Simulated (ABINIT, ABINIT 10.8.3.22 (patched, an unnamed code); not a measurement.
# KBr (Pm-3m): G0W0 on several meshes in ABINIT

Aim: the GW shift of KBr (Pm-3m) against the k mesh.

Method: LDA and many-body steps on it, plane waves, in ABINIT 10.8.3.22 (patched build).

## (1) Set-up

It takes space group Pm-3m (No. 221, cubic). The conventional cell has a = 4.043 Å, b = 4.043 Å, c = 4.043 Å, α = 90.00°, β = 90.00°, γ = 90.00°. K has 8 Br at 3.50 Å nearest. Nearest to Br lie 8 K at 3.50 Å. Farther neighbours and most contacts between anions are not listed.

The cell and positions are those that the Materials Project relaxed with its own functionals (PBE, PBE+U or r2SCAN), kept fixed. This is not the form that KBr usually takes at ambient conditions.

## (2) Empty states on the mesh, 2×2×2 mesh, 125 bands

This step: ABINIT 10.8.3.22 (patched build); DFT, LDA, plane waves, norm-conserving pseudopotentials.

The sums over transitions need many empty states on a uniform mesh; this step solves for them.

The input, run.abi:

```
acell 3*1.0 Angstrom
rprim 
  4.043499000000 0.000000000000 0.000000000000
  0.000000000000 4.043499000000 0.000000000000
  0.000000000000 0.000000000000 4.043499000000
ntypat 2
znucl 19 35
natom 2
typat 1 2
xred 
  0.000000000000 0.000000000000 0.000000000000
  0.500000000000 0.500000000000 0.500000000000
pp_dirpath "pseudos"
pseudos "K.upf, Br.upf"
ecut 32
ngkpt 2 2 2
nshiftk 1
shiftk 0 0 0
kptopt 1
chksymbreak 0
iscf -2
irdden 1
istwfk *1
nband 125
nbdbuf 10
tolwfr 1e-09
nstep 60
prtvol 0
indata_prefix "in"
outdata_prefix "out"
tmpdata_prefix "tmp"
```

Command:

```console
abinit run.abi > log
```

Numbers of over 12 decimals in the logs are rounded to 6 here.

The program printed:

```text
.Version 10.8.3.22 of ABINIT. v10.8.2 released Aug 2026.

 Symmetries : space group Pm -3 m (#221); Bravais cP (primitive cubic)
[... echo of the input left out ...]
== DATASET  1 ==================================================================
-   mpi_nproc: 1, omp_nthreads: -1 (-1 if OMP is not activated)

--- !DatasetInfo
iteration_state: {dtset: 1, }
dimensions: {natom: 2, nkpt: 4, mband: 125, nsppol: 1, nspinor: 1, nspden: 1, mpw: 3900, }
cutoff_energies: {ecut:  32.0, pawecutdg:  -1.0, }
[...]
2.67370    2.75949    2.75949    2.75949    2.76284    2.78041    2.78041    2.85731
   2.85731    2.85731    2.85976    2.85976    2.85976    2.87695    2.87695    2.94106
   2.94145    2.94227    2.94938    2.94950    2.95144
 prteigrs : prtvol=0 or 1, do not print more k-points.

== END DATASET(S) ==============================================================
================================================================================

 -outvars: echo values of variables after computation  --------
            nband         125
             nkpt           4
          spgroup         221
 [... the other variables as echoed above ...]

 Calculation completed.
```

Wall time 62 s (1 MPI rank of Arm Neoverse V1, shared host); peak memory 0.1 GiB.

Numbers from this step:

| Property | Result |
| --- | --- |
| gap | 3.473 eV |
| k of the valence top | 0.5, 0.5, 0 |
| k of the conduction bottom | 0, 0, 0 |
| least direct gap | 3.741 eV |
| k points computed | 4 |
| lowest point of the top converged band, above the valence top | 72.6604 eV |

On this mesh the gap is 3.473 eV.

The density comes from a self-consistent run that is not shown.

## (3) Screening, 2×2×2 mesh, 51 bands, screening to 114.3 eV

The RPA dielectric matrix is built and inverted for each q.

This step: RPA screening on LDA, plane waves, norm-conserving pseudopotentials.

Changes to run.abi since step 2:

```diff
@@ -20,10 +20,11 @@
 chksymbreak 0
-iscf -2
-irdden 1
 istwfk *1
-nband 125
-nbdbuf 10
-tolwfr 1e-09
-nstep 60
-prtvol 0
+occopt 1
+irdwfk 1
+optdriver 3
+nband 51
+ecuteps 4.2
+inclvkb 2
+awtr 1
+symchi 1
 indata_prefix "in"
```

Command:

```console
abinit run.abi > log
```

The program printed:

```text
.Version 10.8.3.22 of ABINIT. v10.8.2 released Aug 2026.

 Symmetries : space group Pm -3 m (#221); Bravais cP (primitive cubic)
[... echo of the input left out ...]
== DATASET  1 ==================================================================
-   mpi_nproc: 1, omp_nthreads: -1 (-1 if OMP is not activated)

--- !DatasetInfo
iteration_state: {dtset: 1, }
dimensions: {natom: 2, nkpt: 4, mband: 51, nsppol: 1, nspinor: 1, nspden: 1, mpw: 3900, }
cutoff_energies: {ecut:  32.0, pawecutdg:  -1.0, }
electrons: {nelect:   1.60000000E+01, charge:   0.00000000E+00, occopt:   1.00000000E+00, tsmear:   1.00000000E-02, }

 SCREENING: Calculation of the susceptibility and dielectric matrices

 Based on a program developped by R.W. Godby, V. Olevano, G. Onida, and L. Reining.
 Incorporated in ABINIT by V. Olevano, G.-M. Rignanese, and M. Torrent.
.Using double precision arithmetic ; gwpc =  8

[... cell and pseudopotentials left out ...]
--------------------------------------------------------------------------------

 ==== K-mesh for the wavefunctions ====
 Number of points in the irreducible wedge :     4
[... list of points left out ...]
 Together with 48 symmetry operations and time-reversal symmetry
 yields     8 points in the full Brillouin Zone.

 ==== Q-mesh for the screening function ====
 Number of points in the irreducible wedge :     4
[... list of points left out ...]
 Together with 48 symmetry operations and time-reversal symmetry
 yields     8 points in the full Brillouin Zone.

 setmesh: FFT mesh size selected  =    27x   27x   27
          total number of points  =        19683

 vcoul_init : cutoff-mode = AUXILIARY_FUNCTION
 q-points for optical limit:   1
     1)      0.000010    0.000020    0.000030

- screening: taking advantage of time-reversal symmetry
- Maximum band index for partially occupied states nbvw = 8
- Remaining bands to be divided among processors   nbcw = 43
- Number of bands treated by each node ~43

 Number of electrons calculated from density =   16.0000; Expected =   16.0000
 average of density, n =  0.035863
 r_s =    1.8811
 omega_plasma =   18.2676 [eV]

 calculating chi0 at frequencies [eV] :
  1    0.000000E+00    0.000000E+00
  2    0.000000E+00    1.826759E+01

--------------------------------------------------------------------------------
  q-point number  1        q = ( 0.000000, 0.000000, 0.000000) [r.l.u.]
--------------------------------------------------------------------------------
[... chi0 elements left out ...]
 For q-point:  0.000010 0.000020 0.000030
  dielectric constant =   3.6039
  dielectric constant without local fields =   4.2526

  Average fulfillment of the sum rule on Im[epsilon] for q-point    1 :     59.91  [%]
[... wings left out ...]
  q-point number  2        q = ( 0.500000, 0.000000, 0.000000) [r.l.u.]
--------------------------------------------------------------------------------
[... chi0 elements left out ...]
  Average fulfillment of the sum rule on Im[epsilon] for q-point    2 :     70.42  [%]

 [... 2 further q-points ...]
```

The job ended after 5.8 s (1 MPI rank; peak memory 0.14 GiB).

Numbers from this step:

```
ε∞ with local fields, on this mesh, along the program's q direction : 3.604
the same without local fields                                       : 4.253
plasma frequency                                                    : 18.27 eV
plane waves in the screening matrix                                 : 179
```

Local fields lower ε∞ by 15 %. On a Γ-centred mesh this coarse the value itself is usually too large, while a short band sum pulls it down.

## (4) 2×2×2

The self-energy is evaluated for the states that the input lists, and the levels follow from it, in one-shot runs by the linearised quasiparticle equation.

This step: G0W0 on LDA, plane waves, norm-conserving pseudopotentials.

Changes to run.abi since step 3:

```diff
@@ -23,8 +23,17 @@
 irdwfk 1
-optdriver 3
+optdriver 4
 nband 51
+gwcalctyp 0
+ecutsigx 32
+symsigma 1
+nkptgw 2
+kptgw 
+  0.5000000000 0.5000000000 0.0000000000
+  0.0000000000 0.0000000000 0.0000000000
+bdgw 
+  6 10
+  6 11
 ecuteps 4.2
-inclvkb 2
-awtr 1
-symchi 1
+irdscr 1
+ppmodel 1
 indata_prefix "in"
```

Command:

```console
abinit run.abi > log
```

The program printed:

```text
.Version 10.8.3.22 of ABINIT. v10.8.2 released Aug 2026.

 Symmetries : space group Pm -3 m (#221); Bravais cP (primitive cubic)
[... echo of the input left out ...]
== DATASET  1 ==================================================================
-   mpi_nproc: 1, omp_nthreads: -1 (-1 if OMP is not activated)

--- !DatasetInfo
iteration_state: {dtset: 1, }
dimensions: {natom: 2, nkpt: 4, mband: 51, nsppol: 1, nspinor: 1, nspden: 1, mpw: 3900, }
cutoff_energies: {ecut:  32.0, pawecutdg:  -1.0, }
electrons: {nelect:   1.60000000E+01, charge:   0.00000000E+00, occopt:   1.00000000E+00, tsmear:   1.00000000E-02, }

 SIGMA: Calculation of the GW corrections

 Based on a program developped by R.W. Godby, V. Olevano, G. Onida, and L. Reining.
 Incorporated in ABINIT by V. Olevano, G.-M. Rignanese, and M. Torrent.
.Using double precision arithmetic ; gwpc =  8

[... cell and pseudopotentials left out ...]
--------------------------------------------------------------------------------

 ==== K-mesh for the wavefunctions ====
 Number of points in the irreducible wedge :     4
[... list of points left out ...]
 Together with 48 symmetry operations and time-reversal symmetry
 yields     8 points in the full Brillouin Zone.

 ==== Q-mesh for screening function ====
 Number of points in the irreducible wedge :     4
[... list of points left out ...]
 Together with 48 symmetry operations and time-reversal symmetry
 yields     8 points in the full Brillouin Zone.

 vcoul_init : cutoff-mode = AUXILIARY_FUNCTION
 q-points for optical limit:   1
     1)      0.000010    0.000020    0.000030
 setmesh: FFT mesh size selected  =    40x   40x   40
          total number of points  =        64000

 Number of electrons calculated from density =   16.0000; Expected =   16.0000
 average of density, n =  0.035863
 r_s =    1.8811
 omega_plasma =   18.2676 [eV]

 === KS Band Gaps ===
  >>>> For spin  1
   Minimum direct gap =   3.7415 [eV], located at k-point      :   0.0000  0.0000  0.0000
   Fundamental gap    =   3.4734 [eV], Top of valence bands at :   0.5000  0.5000  0.0000
                                       Bottom of conduction at :   0.0000  0.0000  0.0000
 SIGMA fundamental parameters:
 PLASMON POLE MODEL  1
 number of plane-waves for SigmaX                 3887
 number of plane-waves for SigmaC and W            179
 number of plane-waves for wavefunctions          3887
 number of bands                                    51
 number of independent spin polarizations            1
 number of spinorial components                      1
 number of k-points in IBZ                           4
 number of q-points in IBZ                           4
 number of symmetry operations                      48
 number of k-points in BZ                            8
 number of q-points in BZ                            8
 number of frequencies for dSigma/dE                 9
 frequency step for dSigma/dE [eV]                0.25
 number of omega for Sigma on real axis              0
 max omega for Sigma on real axis  [eV]           0.00
 zcut for avoiding poles [eV]                     0.10

 EPSILON^-1 parameters (SCR file):
 dimension of the eps^-1 matrix on file            179
 dimension of the eps^-1 matrix used               179
 number of plane-waves for wavefunctions          3887
 number of bands                                    51
 number of q-points in IBZ                           4
 number of frequencies                               2
 number of real frequencies                          1
 number of imag frequencies                          1

 matrix elements of self-energy operator (all in [eV])

 Perturbative Calculation

--- !SelfEnergy_ee
iteration_state: {dtset: 1, }
kpoint     : [   0.500,    0.500,    0.000, ]
spin       : 1
KS_gap     :    4.912
QP_gap     :    7.342
Delta_QP_KS:    2.430
data: !SigmaeeData |
     Band     E0 <VxcDFT>   SigX SigC(E0)      Z dSigC/dE  Sig(E)    E-E0       E
        6  -0.485 -11.786 -15.596   2.367   0.804  -0.243 -12.947  -1.161  -1.646
        7  -0.485 -11.786 -15.596   2.367   0.804  -0.243 -12.947  -1.161  -1.646
        8   0.934 -12.877 -16.623   2.462   0.807  -0.238 -13.913  -1.036  -0.102
        9   5.846  -7.855  -3.158  -3.053   0.847  -0.180  -6.462   1.393   7.239
       10   7.173  -9.021  -3.831  -3.062   0.844  -0.184  -7.224   1.797   8.971

--- !SelfEnergy_ee
iteration_state: {dtset: 1, }
kpoint     : [   0.000,    0.000,    0.000, ]
spin       : 1
KS_gap     :    3.741
QP_gap     :    6.083
Delta_QP_KS:    2.341
data: !SigmaeeData |
     Band     E0 <VxcDFT>   SigX SigC(E0)      Z dSigC/dE  Sig(E)    E-E0       E
        6   0.666 -12.659 -16.413   2.434   0.808  -0.238 -13.725  -1.066  -0.400
        7   0.666 -12.659 -16.413   2.434   0.808  -0.238 -13.725  -1.066  -0.400
        8   0.666 -12.659 -16.413   2.434   0.808  -0.238 -13.725  -1.066  -0.400
        9   4.407  -7.880  -3.262  -3.112   0.846  -0.182  -6.605   1.275   5.682
       10   6.528  -8.328  -3.363  -3.029   0.847  -0.181  -6.689   1.639   8.167
       11   6.528  -8.328  -3.363  -3.029   0.847  -0.181  -6.689   1.639   8.167

== END DATASET(S) ==============================================================
================================================================================

 -outvars: echo values of variables after computation  --------
           etotal      0.0000000000E+00
            nband          51
             nkpt           4
          spgroup         221
 [... the other variables as echoed above ...]

 Calculation completed.
```

The job ended after 7 s (1 MPI rank; peak memory 0.16 GiB).

This step gave:

```yaml
g0w0_gap_on_the_points_computed: 5.784 eV
starting_gap_on_the_mesh: 3.473 eV
k_of_the_valence_top: 0.5, 0.5, 0
k_of_the_conduction_bottom: 0, 0, 0
z_at_the_valence_top: 0.807
z_at_the_conduction_bottom: 0.846
least_direct_g0w0_gap_on_the_computed_points: 6.082 eV
```

The gap on the mesh goes from 3.47 eV to 5.78 eV, a correction of +2.31 eV.

## (5) Empty states on the mesh, 4×4×4 mesh, 55 bands

This step: DFT, LDA, plane waves, norm-conserving pseudopotentials.

Changes to run.abi since step 4:

```diff
@@ -15,3 +15,3 @@
 ecut 32
-ngkpt 2 2 2
+ngkpt 4 4 4
 nshiftk 1
@@ -20,20 +20,10 @@
 chksymbreak 0
+iscf -2
+irdden 1
 istwfk *1
-occopt 1
-irdwfk 1
-optdriver 4
-nband 51
-gwcalctyp 0
-ecutsigx 32
-symsigma 1
-nkptgw 2
-kptgw 
-  0.5000000000 0.5000000000 0.0000000000
-  0.0000000000 0.0000000000 0.0000000000
-bdgw 
-  6 10
-  6 11
-ecuteps 4.2
-irdscr 1
-ppmodel 1
+nband 55
+nbdbuf 4
+tolwfr 1e-09
+nstep 60
+prtvol 0
 indata_prefix "in"
```

Command:

```console
abinit run.abi > log
```

The program printed:

```text
.Version 10.8.3.22 of ABINIT. v10.8.2 released Aug 2026.

 Symmetries : space group Pm -3 m (#221); Bravais cP (primitive cubic)
[... echo of the input left out ...]
== DATASET  1 ==================================================================
-   mpi_nproc: 1, omp_nthreads: -1 (-1 if OMP is not activated)

--- !DatasetInfo
iteration_state: {dtset: 1, }
dimensions: {natom: 2, nkpt: 10, mband: 55, nsppol: 1, nspinor: 1, nspden: 1, mpw: 3900, }
cutoff_energies: {ecut:  32.0, pawecutdg:  -1.0, }
[...]
1.10569    1.10569    1.10569    1.11747    1.11747    1.19457    1.19457    1.19457
   1.19610    1.40974    1.42375    1.42375    1.42375    1.42847    1.42847    1.42847
   1.46362    1.46362    1.46362    1.53376    1.53376    1.53376    1.60778
 prteigrs : prtvol=0 or 1, do not print more k-points.

== END DATASET(S) ==============================================================
================================================================================

 -outvars: echo values of variables after computation  --------
            nband          55
             nkpt          10
          spgroup         221
 [... the other variables as echoed above ...]

 Calculation completed.
```

Wall time 50 s (1 MPI rank); peak memory 0.09 GiB.

Numbers from this step:

```yaml
gap: 3.473 eV
k_of_the_valence_top: 0.5, 0.5, 0
k_of_the_conduction_bottom: 0, 0, 0
least_direct_gap: 3.741 eV
k_points_computed: 10
lowest_point_of_the_top_converged_band_above_the_valence_top: 37.99 eV
```

On this mesh the gap is 3.473 eV.

[end of part 1 of 2]

[Paths, hosts, dates, memory and timing lines, banners, echoed tables and standing remarks are left out of the program output.]

[Logs are printed without paths, hosts, clocks, repeated set-up lines and the standing remarks that a program may print on its own settings, such as how far it seeks lower states.]

[Runs of the session that timed out or met a known fault of the program may be left out.]

[Hosts, paths, dates, database ids (printed as entryN), source tags and the programs' standing remarks are cut or masked in the printed files.]

[G0W0 gaps are taken among the corrected bands and points alone; a level outside them can change the order at an edge.]

[Where the unnamed code stands beside ABINIT at settings called matched, ABINIT's density can come from a denser mesh and the files from another edition; pairs whose starting gaps differed by over 0.03 eV were left out, so agreement reads better than it is.]
